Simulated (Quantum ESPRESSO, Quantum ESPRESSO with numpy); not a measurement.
Entries from a set of simulations; values are calculated unless marked as measured.

**Rb2Te: polar coupling, polarons and model mobilities**

It takes space group Fm-3m (No. 225, cubic). The conventional cell has a = 8.261 Å, b = 8.261 Å, c = 8.261 Å, α = 90.00°, β = 90.00°, γ = 90.00°. Rb has 4 Te at 3.58 Å nearest. Nearest to Te lie 8 Rb at 3.58 Å. Farther neighbours and most contacts between anions are not listed.

```yaml
method: DFT LDA, scalar-relativistic, plane waves, GBRV ultrasoft pseudopotentials
program: Quantum ESPRESSO 7.5 and Quantum ESPRESSO with numpy post-processing
settings_of_one_run: cutoff 40 Ry, 6×6×6 k-mesh, fixed occupations, acoustic sum rule “simple”, q direction (1, 0, 0)
notes: The continuum model cannot tell whether a carrier traps itself on a few atoms, as holes do in many halides and oxides. These are closed-form models on parabolic, isotropic bands, good for trends. They leave out intervalley, optical deformation and piezoelectric scattering, so where polar coupling is weak the mobilities can be several times too high, for holes up to ten times. Semilocal functionals usually give gaps that are too small, and light masses that are too light along with them. Spin–orbit coupling is left out, which can shift and split bands of the heavier elements.
electron_polaron: α = 1.63, binding 23.6 meV, Hellwarth mobility (polar modes) 77.8 cm²/Vs at 300 K
hole_polaron: α = 7, binding 116 meV, Hellwarth mobility (polar modes) 0.345 cm²/Vs at 300 K
electron_hydrogenic_level: 117 meV, effective-mass donor or acceptor, conductivity mass and static constant
electron_bohr_radius: 10.8 Å
```

The electron couples with intermediate strength, and forms a large polaron of raised mass. The hole couples strongly (α over 6): the continuum model fails near the lattice spacing, and a small polaron is likely.

Wall times in the study that this comes from, which may hold more runs than are used here (LDA, Rb2Te, 3 atoms, cutoff 40 Ry), on shared hosts:

| program | run | k-mesh | dense mesh | hardware | runs | wall time |
| --- | --- | --- | --- | --- | --- | --- |
| Quantum ESPRESSO's pw.x | SCF | 4×4×4 | – | 4 MPI ranks of Intel Xeon Platinum 8488C (Sapphire Rapids) | 5 | 5.7 to 7.7 s each |
| Quantum ESPRESSO's pw.x | cell relaxation | 6×6×6 | – | 4 MPI ranks of Intel Xeon Platinum 8488C (Sapphire Rapids) | 1 | 70 s |
| Quantum ESPRESSO's pw.x | SCF | 6×6×6 | – | 4 MPI ranks of Intel Xeon Platinum 8488C (Sapphire Rapids) | 1 | 9.4 s |
| Quantum ESPRESSO's pw.x | states at fixed density | 12×12×12 | 12×12×12 | 4 MPI ranks of Intel Xeon Platinum 8488C (Sapphire Rapids) | 1 | 18 s |
| Quantum ESPRESSO's pw.x | bands at fixed density | – | – | 4 MPI ranks of Intel Xeon Platinum 8488C (Sapphire Rapids) | 8 | 2.6 to 34 s each |
| Quantum ESPRESSO's pw.x | relaxation of atoms | 4×4×4 | – | 4 MPI ranks of Intel Xeon Platinum 8488C (Sapphire Rapids) | 2 | 39 to 41 s each |
| Quantum ESPRESSO's ph.x | phonons by linear response | 6×6×6 | – | 4 MPI ranks of Intel Xeon Platinum 8488C (Sapphire Rapids) | 1 | 2.5 min |
| Quantum ESPRESSO's dynmat.x | zone-centre modes, IR and Raman | 6×6×6 | – | 1 thread of Intel Xeon Platinum 8488C (Sapphire Rapids) | 2 | 0.67 s each |

Each time is that of one step. Some steps read the files of earlier runs, which need not all be listed here.

[Launcher and loader lines and one remark on files are left out of these logs.]

[Logs are printed without paths, hosts, clocks, repeated set-up lines and the standing remarks that a program may print on its own settings, such as how far it seeks lower states.]

[Hosts, paths, dates, database ids (printed as entryN), source tags and the programs' standing remarks are cut or masked in the printed files.]
